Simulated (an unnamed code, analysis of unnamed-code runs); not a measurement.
## Mg_In under the (100) surface of InS: energy against depth

Question: does neutral Mg_In prefer the (100) surface of InS or the inside, and by how much? The same defect is put at one site in each of several layers from the top towards the middle of one slab. Model: a cell of 48 host atoms with 1 In taken out and 1 Mg put in.

Main program and level: unnamed code; plane-wave PAW DFT, PBEsol; a slab with vacuum, neutral defects.

### 1. Set-up

The cell holds 48 atoms: 23 In, 1 Mg and 24 S. Cell: a = 9.414 Å, b = 10.651 Å, c = 23.000 Å, α = 90.0°, β = 90.0°, γ = 90.0°. It derives from InS (space group Pnnm), repeated 2×1×1. Vacuum lies along c. Nearest the centre at fractional (0.490, 0.870, 0.688): Mg12 at 0.00 Å, S48 at 2.38 Å, S22 at 2.60 Å, In35 at 2.77 Å, S46 at 2.95 Å, In34 at 3.48 Å, In8 at 3.55 Å, S44 at 3.99 Å.

Coordinates:

```xyz
48
Lattice="9.4139 0.0000 0.0000 0.0000 10.6511 0.0000 0.0000 0.0000 23.0000" Properties=species:S:1:pos:R:3
In    2.4432    3.9437    7.1732
In    2.2588    6.7071    7.1748
In    0.6176    1.2380    8.3807
In    4.0772    9.4169    8.3832
In    2.9912    4.0625   10.6801
In    1.7098    6.5893   10.6794
In    0.6368    1.2627   12.3174
In    4.0622    9.3901   12.3193
In    2.9693    4.0875   14.6175
In    1.7329    6.5646   14.6178
In    0.0909    1.3816   15.8221
Mg    4.6156    9.2705   15.8228
S     2.1105    1.7007    6.4573
S     2.5893    8.9503    6.4572
S     4.5811    3.6818    8.6225
S     0.1209    6.9683    8.6222
S     2.2367    1.6507   10.4240
S     2.4604    9.0030   10.4270
S     4.5912    3.6761   12.5741
S     0.1115    6.9756   12.5749
S     2.2278    1.6415   14.3732
S     2.4753    9.0104   14.3768
S     4.4561    3.6233   16.5452
S     0.2424    7.0278   16.5433
In    7.1451    3.9456    7.1752
In    6.9615    6.7093    7.1733
In    5.3277    1.2357    8.3833
In    8.7898    9.4139    8.3832
In    7.6973    4.0627   10.6764
In    6.4145    6.5890   10.6771
In    5.3459    1.2645   12.3212
In    8.7699    9.3866   12.3202
In    7.6857    4.0916   14.6119
In    6.4300    6.5597   14.6133
In    4.7963    1.3831   15.8261
In    9.3185    9.2691   15.8257
S     6.8162    1.7022    6.4575
S     7.2961    8.9525    6.4599
S     9.2860    3.6835    8.6192
S     4.8234    6.9706    8.6214
S     6.9458    1.6495   10.4266
S     7.1703    9.0007   10.4258
S     9.2996    3.6765   12.5687
S     4.8140    6.9762   12.5701
S     6.9347    1.6461   14.3785
S     7.1797    9.0056   14.3782
S     9.1794    3.6276   16.5340
S     4.9390    7.0252   16.5372
```

The cell's shortest repeat is 9.4 Å.

### 2. The clean slab

The slab is cut stoichiometric, symmetric and without a dipole, at the in-plane lattice of the database's bulk structure, and all its atoms relax. Miller indices refer to pymatgen's conventional standard cell, whose axes can be ordered otherwise than in the space-group symbol.

The input, slab/input.yaml:

```yaml
crystal:
  lattice:
    - [4.706971, 0.0, 0.0]
    - [0.0, 10.651148, 0.0]
    - [0.0, 0.0, 23.0]
  atoms:
    - { symbol: In, position: [0.6257491, 0.3806566, 0.285058] }
    - { symbol: In, position: [0.3742509, 0.6193434, 0.285058] }
    - { symbol: In, position: [0.1257491, 0.1193434, 0.3710348] }
    - { symbol: In, position: [0.8742509, 0.8806566, 0.3710348] }
    - { symbol: In, position: [0.6257491, 0.3806566, 0.4570116] }
    - { symbol: In, position: [0.3742509, 0.6193434, 0.4570116] }
    - { symbol: In, position: [0.1257491, 0.1193434, 0.5429884] }
    - { symbol: In, position: [0.8742509, 0.8806566, 0.5429884] }
    - { symbol: In, position: [0.6257491, 0.3806566, 0.6289652] }
    - { symbol: In, position: [0.3742509, 0.6193434, 0.6289652] }
    - { symbol: In, position: [0.1257491, 0.1193434, 0.714942] }
    - { symbol: In, position: [0.8742509, 0.8806566, 0.714942] }
    - { symbol: S, position: [0.4612906, 0.1549786, 0.285058] }
    - { symbol: S, position: [0.5387094, 0.8450214, 0.285058] }
    - { symbol: S, position: [0.9612906, 0.3450214, 0.3710348] }
    - { symbol: S, position: [0.0387094, 0.6549786, 0.3710348] }
    - { symbol: S, position: [0.4612906, 0.1549786, 0.4570116] }
    - { symbol: S, position: [0.5387094, 0.8450214, 0.4570116] }
    - { symbol: S, position: [0.9612906, 0.3450214, 0.5429884] }
    - { symbol: S, position: [0.0387094, 0.6549786, 0.5429884] }
    - { symbol: S, position: [0.4612906, 0.1549786, 0.6289652] }
    - { symbol: S, position: [0.5387094, 0.8450214, 0.6289652] }
    - { symbol: S, position: [0.9612906, 0.3450214, 0.714942] }
    - { symbol: S, position: [0.0387094, 0.6549786, 0.714942] }
basis:
  ecutwfc: 420
  xc_grid: 2
hamiltonian:
  xc: pbesol
  pseudopotentials: { kind: paw, paw: { folder: soft_1 }, xc_functional: pbe }
kpoints:
  mp_grid: { grid: [2, 1, 1] }
scf:
  occupations: { method: fermi_dirac, width: 0.01 }
  max_iter: 80
relax:
  f_tol: 0.01
  max_steps: 100
  random_displacement: { amplitude: 0.03, seed: 2432 }
output:
  forces: true
  eigenvalues: true
```

On the command line:

```sh
$ dft run input.yaml --threads 32 --pin off --max-ram 84787MiB --backend cuda --events-out ev --progress --plain --runs-dir out --max-vram 78GiB
```

Numbers of over 12 decimals in the logs are rounded to 6 here.

Output:

```text
[...]
Engine: dft, aarch64-unknown-linux-gnu
[...]
Pseudopotential: In, paw, valence charge 13, recommended cutoff 420 eV (normal), soft_1/In.paw
Pseudopotential: S, paw, valence charge 6, recommended cutoff 420 eV (normal), soft_1/S.paw
Functional definition: PBEsol
[...]
Crystal: 24 atoms, lattice volume = 1153.097 Å³
Basis set: ecut = 420 eV, 22513 PW (Γ), exchange–correlation on 64×144×320 points (8 copies of the dense FFT grid, shifted against one another)
Bands: 138, of which v1, the nominal top of the filled ones, is band 114 counted from 1 (113 counted from 0)
[...]
k-points: 2
[...]
Functional: x = pbesol(κ = 0.804, μ = 0.123457), c = pbesol(β = 0.046)
[...]
preconditioner: auto → Resta (q_TF=auto, 2.082 Å⁻¹)  ε∞=2.6  [insulator: Δε(μ)=1.267 eV  Ē_g=12.993 eV  σ=0.010 eV  W_gap=1.00  n_scr=182 (ndim 8)  ℏωp=16.5 eV  f_vac=0.442  D(μ)=0.00/eV (n_scr^D=0)   [...]
SCF iter   2: F=—  HF=-76933.525440 eV  |F-HF|=—  |Δ(HF+E_count)|=   4.20e-2  Δρ=2.13e-3  dr2=5.07e-2  ethr=9.05e-5  ⟨swp⟩=3.0  Hψ=478  notcnv=0  defer=38
[...]
SCF iter   6: F=-76933.516631 eV  HF=-76933.516634 eV  |F-HF|=3.10e-6  |Δ(HF+E_count)|=   5.28e-7  Δρ=3.69e-5  dr2=2.48e-5  ethr=4.39e-8  ⟨swp⟩=13.0  Hψ=1541  notcnv=0
SCF 2 converged in 6 iterations: F = -76933.516631 eV  dr2 = 2.48e-5
[...]
SCF 7 converged in 6 iterations: F = -76934.682202 eV  dr2 = 3.57e-8
relax step   7: F+E_penalty+E_count = -76934.68220225 eV  Δ(F+E_penalty+E_count) = -5.782e-4 eV  max|allowed force component| = 2.819e-3 eV/Å  Δτ_max = 0.0081 Å  (6 SCF iters, accepted)
SCF converged after 6 iterations
[...]
--- Relaxed structure (7 steps of the walk, 7 accepted, 0 SCFs on fresh bases) ---
[...]
```

Run time: 4.3 s. Hardware: 1 × NVIDIA GB200 with 32 threads of Arm Neoverse V2, shared host; peak memory 1.2 GiB.

The steps of the relaxation:

| step | energy less that of the first step (eV) | largest force component (eV/Å) |
| --- | --- | --- |
| 1 | 0.0000 | 1.7913 |
| 2 | -1.2101 | 0.6579 |
| 3 | -1.8588 | 0.4219 |
| 4 | -2.1854 | 0.2216 |
| 5 | -2.3641 | 0.1210 |
| 6 | -2.3751 | 0.0240 |
| 7 | -2.3756 | 0.0028 |

The atoms that moved most (Å, from the sites as typed, ahead of the random displacement, the mean shift of all atoms taken out):

| atom | dx | dy | dz | length |
| --- | --- | --- | --- | --- |
| In2 | 0.468 | 0.156 | 0.567 | 0.752 |
| In12 | 0.468 | -0.157 | -0.567 | 0.752 |
| In11 | -0.468 | 0.156 | -0.567 | 0.752 |
| In1 | -0.468 | -0.156 | 0.567 | 0.752 |
| In6 | -0.009 | 0.031 | 0.125 | 0.129 |
| In8 | -0.009 | -0.031 | -0.125 | 0.129 |
| In7 | 0.009 | 0.031 | -0.125 | 0.129 |
| In5 | 0.009 | -0.031 | 0.125 | 0.129 |

Final coordinates:

```xyz
24
Lattice="4.7070 0.0000 0.0000 0.0000 10.6511 0.0000 0.0000 0.0000 23.0000" Properties=species:S:1:pos:R:3
In    2.4740    3.8985    7.1226
In    2.2265    6.7537    7.1227
In    0.6098    1.2491    8.4195
In    4.0906    9.4031    8.4195
In    2.9508    4.0243   10.6354
In    1.7493    6.6279   10.6354
In    0.5973    1.3024   12.3625
In    4.1028    9.3499   12.3624
In    2.9632    4.0774   14.5784
In    1.7370    6.5746   14.5785
In    0.1205    1.4280   15.8752
In    4.5799    9.2240   15.8753
S     2.2000    1.5734    6.5286
S     2.5006    9.0787    6.5286
S     4.6160    3.7187    8.5948
S     0.0843    6.9334    8.5948
S     2.2510    1.5819   10.4679
S     2.4493    9.0702   10.4678
S     4.6045    3.7447   12.5300
S     0.0958    6.9075   12.5301
S     2.2625    1.6078   14.4030
S     2.4378    9.0443   14.4031
S     4.5533    3.7530   16.4693
S     0.1470    6.8989   16.4694
```

With the common shift taken out, atoms move by up to 0.75 Å from the bulk-cut sites, and by up to 0.57 Å along the normal.

On a dense mesh the slab's energy differs by 59 meV an atom, so the supercells take one more k-point along each vector.

### 3. Does the supercell reconstruct?

The clean supercell is relaxed from displaced atoms, since a reconstruction that only the larger cell allows would otherwise be counted to the defect.

The input, pristine.relax/input.yaml:

```yaml
crystal:
  lattice:
    - [9.413942, 0.0, 0.0]
    - [0.0, 10.651148, 0.0]
    - [0.0, 0.0, 23.0]
  atoms:
    - { symbol: In, position: [0.26280529, 0.36601715, 0.30967975] }
    - { symbol: In, position: [0.2365069, 0.63408101, 0.30968323] }
    - { symbol: In, position: [0.06478119, 0.1172711, 0.36606375] }
    - { symbol: In, position: [0.43452726, 0.88282401, 0.36606428] }
[... 38 atom lines left out ...]
    - { symbol: S, position: [0.98911229, 0.35157966, 0.54478196] }
    - { symbol: S, position: [0.51017388, 0.64852394, 0.54478645] }
    - { symbol: S, position: [0.74033982, 0.15094772, 0.62621927] }
    - { symbol: S, position: [0.7589547, 0.84913435, 0.62621992] }
    - { symbol: S, position: [0.98367747, 0.35235817, 0.71605436] }
    - { symbol: S, position: [0.5156103, 0.64771518, 0.71606055] }
basis:
  ecutwfc: 420
  xc_grid: 2
hamiltonian:
  xc: pbesol
  pseudopotentials: { kind: paw, paw: { folder: soft_1 }, xc_functional: pbe }
kpoints:
  mp_grid: { grid: [2, 2, 1] }
scf:
  occupations: { method: fermi_dirac, width: 0.01 }
  max_iter: 100
output:
  forces: true
relax:
  f_tol: 0.015
  max_steps: 80
  random_displacement: { amplitude: 0.05, seed: 2441 }
```

Output:

```text
[...]
Crystal: 48 atoms, lattice volume = 2306.194 Å³
Basis set: ecut = 420 eV, 45061 PW (Γ), exchange–correlation on 128×144×320 points (8 copies of the dense FFT grid, shifted against one another)
Bands: 276, of which v1, the nominal top of the filled ones, is band 228 counted from 1 (227 counted from 0)
[...]
k-points: 4
[...]
SCF iter   2: F=—  HF=-153866.418333 eV  |F-HF|=—  |Δ(HF+E_count)|=   1.00e-1  Δρ=2.28e-3  dr2=8.42e-2  ethr=1.02e-4  ⟨swp⟩=3.0  Hψ=1305  notcnv=0  defer=166
[...]
SCF iter   6: F=-153866.404985 eV  HF=-153866.404981 eV  |F-HF|=4.36e-6  |Δ(HF+E_count)|=   3.21e-6  Δρ=3.43e-5  dr2=3.13e-5  ethr=9.39e-9  ⟨swp⟩=3.0  Hψ=4241  notcnv=0
SCF 2 converged in 6 iterations: F = -153866.404985 eV  dr2 = 3.13e-5
[...]
SCF 5 converged in 7 iterations: F = -153866.803596 eV  dr2 = 4.45e-8
[...]
relax step   5: F+E_penalty+E_count = -153866.80359578 eV  Δ(F+E_penalty+E_count) = -3.032e-3 eV  max|allowed force component| = 6.917e-3 eV/Å  Δτ_max = 0.0333 Å  (7 SCF iters, accepted)
SCF converged after 7 iterations
[...]
--- Relaxed structure (5 steps of the walk, 5 accepted, 0 SCFs on fresh bases) ---
[...]
```

Elapsed: 4.8 s, on 1 × NVIDIA GB200 with 32 threads; peak memory 1.4 GiB; 19 s of CPU time.

Atoms end at most 0.18 Å from the small cell's positions, with the small cell's period kept: the change of k-points moves them, and the defects are built on these positions.

### 4. The defect, layer by layer

Each layer's defect is relaxed from random displacements. Layer 1 is shown in full.

The input, layer1_M1.relax/input.yaml:

```yaml
crystal:
  lattice:
    - [9.413942, 0.0, 0.0]
    - [0.0, 10.651148, 0.0]
    - [0.0, 0.0, 23.0]
  atoms:
    - { symbol: In, position: [0.25953506, 0.37025631, 0.31187733] }
    - { symbol: In, position: [0.23994226, 0.62970913, 0.31194874] }
    - { symbol: In, position: [0.06559993, 0.11622743, 0.36437722] }
    - { symbol: In, position: [0.43309918, 0.88411621, 0.36448654] }
    - { symbol: In, position: [0.31773669, 0.38141483, 0.46435005] }
    - { symbol: In, position: [0.18162373, 0.6186511, 0.46432053] }
    - { symbol: In, position: [0.06764567, 0.11855099, 0.53553832] }
    - { symbol: In, position: [0.43151282, 0.88160385, 0.53562184] }
    - { symbol: In, position: [0.31541057, 0.3837585, 0.6355455] }
    - { symbol: In, position: [0.1840737, 0.61632992, 0.63555456] }
    - { symbol: In, position: [0.00965191, 0.12971147, 0.68791751] }
    - { symbol: Mg, position: [0.49029557, 0.87037988, 0.68794583] }
    - { symbol: S, position: [0.22418721, 0.15967598, 0.28075234] }
    - { symbol: S, position: [0.27505248, 0.84031299, 0.28074604] }
    - { symbol: S, position: [0.48663173, 0.34566792, 0.37488943] }
    - { symbol: S, position: [0.01284787, 0.65423057, 0.37487927] }
    - { symbol: S, position: [0.23759018, 0.15497531, 0.45321572] }
    - { symbol: S, position: [0.26136072, 0.8452582, 0.45334576] }
    - { symbol: S, position: [0.48770107, 0.34513722, 0.54669834] }
    - { symbol: S, position: [0.01184333, 0.65491563, 0.54673392] }
    - { symbol: S, position: [0.23664681, 0.15411746, 0.62492164] }
    - { symbol: S, position: [0.26294353, 0.84595236, 0.62507994] }
    - { symbol: S, position: [0.47334894, 0.34017952, 0.71935624] }
    - { symbol: S, position: [0.02574731, 0.65981464, 0.71927402] }
    - { symbol: In, position: [0.75899016, 0.37043473, 0.3119633] }
    - { symbol: In, position: [0.73949061, 0.62991597, 0.31188416] }
    - { symbol: In, position: [0.56593893, 0.11601617, 0.36449218] }
    - { symbol: In, position: [0.93369844, 0.88384332, 0.36448531] }
    - { symbol: In, position: [0.81764401, 0.38143591, 0.46419279] }
    - { symbol: In, position: [0.68138409, 0.61861898, 0.46422249] }
    - { symbol: In, position: [0.56786532, 0.11871809, 0.53570271] }
    - { symbol: In, position: [0.93159067, 0.88127537, 0.53565888] }
    - { symbol: In, position: [0.81641223, 0.38414861, 0.63529882] }
    - { symbol: In, position: [0.68303232, 0.61586362, 0.63535922] }
    - { symbol: In, position: [0.50949272, 0.1298505, 0.68809151] }
    - { symbol: In, position: [0.98986377, 0.87024035, 0.68807358] }
    - { symbol: S, position: [0.72405701, 0.15981641, 0.28076078] }
    - { symbol: S, position: [0.77503468, 0.84052212, 0.28086488] }
    - { symbol: S, position: [0.98640907, 0.34582774, 0.37474764] }
    - { symbol: S, position: [0.5123685, 0.65444676, 0.37484397] }
    - { symbol: S, position: [0.73782078, 0.15486184, 0.45332832] }
    - { symbol: S, position: [0.76166573, 0.84504901, 0.45329455] }
    - { symbol: S, position: [0.98785682, 0.34517521, 0.54646504] }
    - { symbol: S, position: [0.51136931, 0.65496973, 0.54652432] }
    - { symbol: S, position: [0.73663917, 0.15455093, 0.62515303] }
    - { symbol: S, position: [0.76267001, 0.84550311, 0.62513696] }
    - { symbol: S, position: [0.97508381, 0.34058564, 0.71887057] }
    - { symbol: S, position: [0.52464437, 0.65957535, 0.71900824] }
basis:
  ecutwfc: 420
  xc_grid: 2
hamiltonian:
  xc: pbesol
  pseudopotentials: { kind: paw, paw: { folder: soft_1 }, xc_functional: pbe }
kpoints:
  mp_grid: { grid: [2, 2, 1] }
magnetization:
  spin_polarized: true
  initial_magnetization: 1
  spin_locking: { lock_magnetization: hard }
scf:
  occupations: { method: fermi_dirac, width: 0.01 }
  max_iter: 100
output:
  forces: true
relax:
  f_tol: 0.03
  max_steps: 90
  random_displacement: { amplitude: 0.05, seed: 2433 }
```

Output:

```text
[...]
Crystal: 48 atoms, lattice volume = 2306.194 Å³
Basis set: ecut = 420 eV, 45061 PW (Γ), exchange–correlation on 128×144×320 points (8 copies of the dense FFT grid, shifted against one another)
Bands: 275, of which v1, the nominal top of the filled ones, is band 227 counted from 1 (226 counted from 0)
[...]
spin=Collinear: LDOS preconditioning applied to the charge; magnetization (m = ρ↑ − ρ↓) channel mixes plain (no charge-response kernel on spin).
SCF iter   3: F=—  HF=-150253.201194 eV  |F-HF|=—  |Δ(HF+E_count)|=    1.99e0  Δρ=5.94e-3 (↑3.61e-3 ↓5.94e-3)  dr2=3.89e0  dr2_m=8.90e-2  M=1.000 μB ∫|m|=1.055 μB  β_m=0.60  ethr=2.13e-3  ⟨swp⟩=3.2  H [...]
[...]
SCF iter  18: F=-150252.829959 eV  HF=-150252.829963 eV  |F-HF|=3.99e-6  |Δ(HF+E_count)|=   2.75e-7  Δρ=4.57e-6 (↑4.17e-6 ↓4.57e-6)  dr2=4.89e-6  dr2_m=9.45e-8  M=1.000 μB ∫|m|=1.055 μB  ethr=2.14e-9  [...]
SCF 1 converged in 18 iterations: F = -150252.829959 eV  dr2 = 4.89e-6
[...]
relax step   1: F+E_penalty+E_count = -150252.82995940 eV  Δ(F+E_penalty+E_count) = +0.000e0 eV  max|allowed force component| = 7.144e-1 eV/Å  Δτ_max = 0.0000 Å  (18 SCF iters, dr2 threshold 2.25e-5 e [...]
[...]
relax step   7: F+E_penalty+E_count = -150253.34444276 eV  Δ(F+E_penalty+E_count) = -3.616e-3 eV  max|allowed force component| = 1.878e-2 eV/Å  Δτ_max = 0.0670 Å  (9 SCF iters, accepted)
[...]
--- Relaxed structure (7 steps of the walk, 6 accepted, 0 SCFs on fresh bases) ---
[...]
```

Elapsed: 14 s, on 1 × NVIDIA GB200 with 32 threads; peak memory 1.6 GiB; 69 s of CPU time.

Relaxation path:

| step | energy less that of the first step (eV) | largest force component (eV/Å) |
| --- | --- | --- |
| 1 | 0.0000 | 0.7144 |
| 2 | -0.3995 | 0.4047 |
| 3 | -0.4873 | 0.1369 |
| 4 | -0.5032 | 0.1114 |
| 5 | -0.5109 | 0.0393 |
| 6 | -0.5053 | 0.0697 |
| 7 | -0.5145 | 0.0188 |

Relaxation step 6 was tried and not accepted.

The atoms that moved most (Å, from the sites as typed, ahead of the random displacement, the mean shift of all atoms taken out):

| atom | dx | dy | dz | length |
| --- | --- | --- | --- | --- |
| Mg12 | 0.092 | -0.317 | -0.216 | 0.395 |
| S48 | 0.128 | -0.175 | 0.057 | 0.224 |
| In33 | 0.128 | -0.007 | -0.065 | 0.144 |
| S23 | -0.053 | 0.101 | -0.007 | 0.114 |
| In34 | 0.064 | -0.077 | 0.042 | 0.108 |
| S22 | 0.069 | 0.039 | 0.068 | 0.105 |
| S43 | 0.049 | 0.014 | -0.078 | 0.093 |
| In9 | -0.076 | 0.009 | -0.019 | 0.079 |

Neighbours of Mg12 at the end:

| atom | distance (Å) |
| --- | --- |
| S48 | 2.351 |
| S22 | 2.457 |
| S46 | 2.706 |
| In35 | 3.152 |
| In34 | 3.193 |
| In8 | 3.364 |
| S44 | 3.579 |
| In10 | 3.892 |

(Continued in part 2 of 2.)

[Logs are printed without paths, hosts, clocks, repeated set-up lines and the standing remarks that a program may print on its own settings, such as how far it seeks lower states.]

[Hosts, paths, dates, database ids (printed as entryN), source tags and the programs' standing remarks are cut or masked in the printed files.]

[Maps of the electrostatic potential energy from the unnamed code leave out the sawtooth potential of an applied field or a dipole correction, so their vacuum need not be flat.]
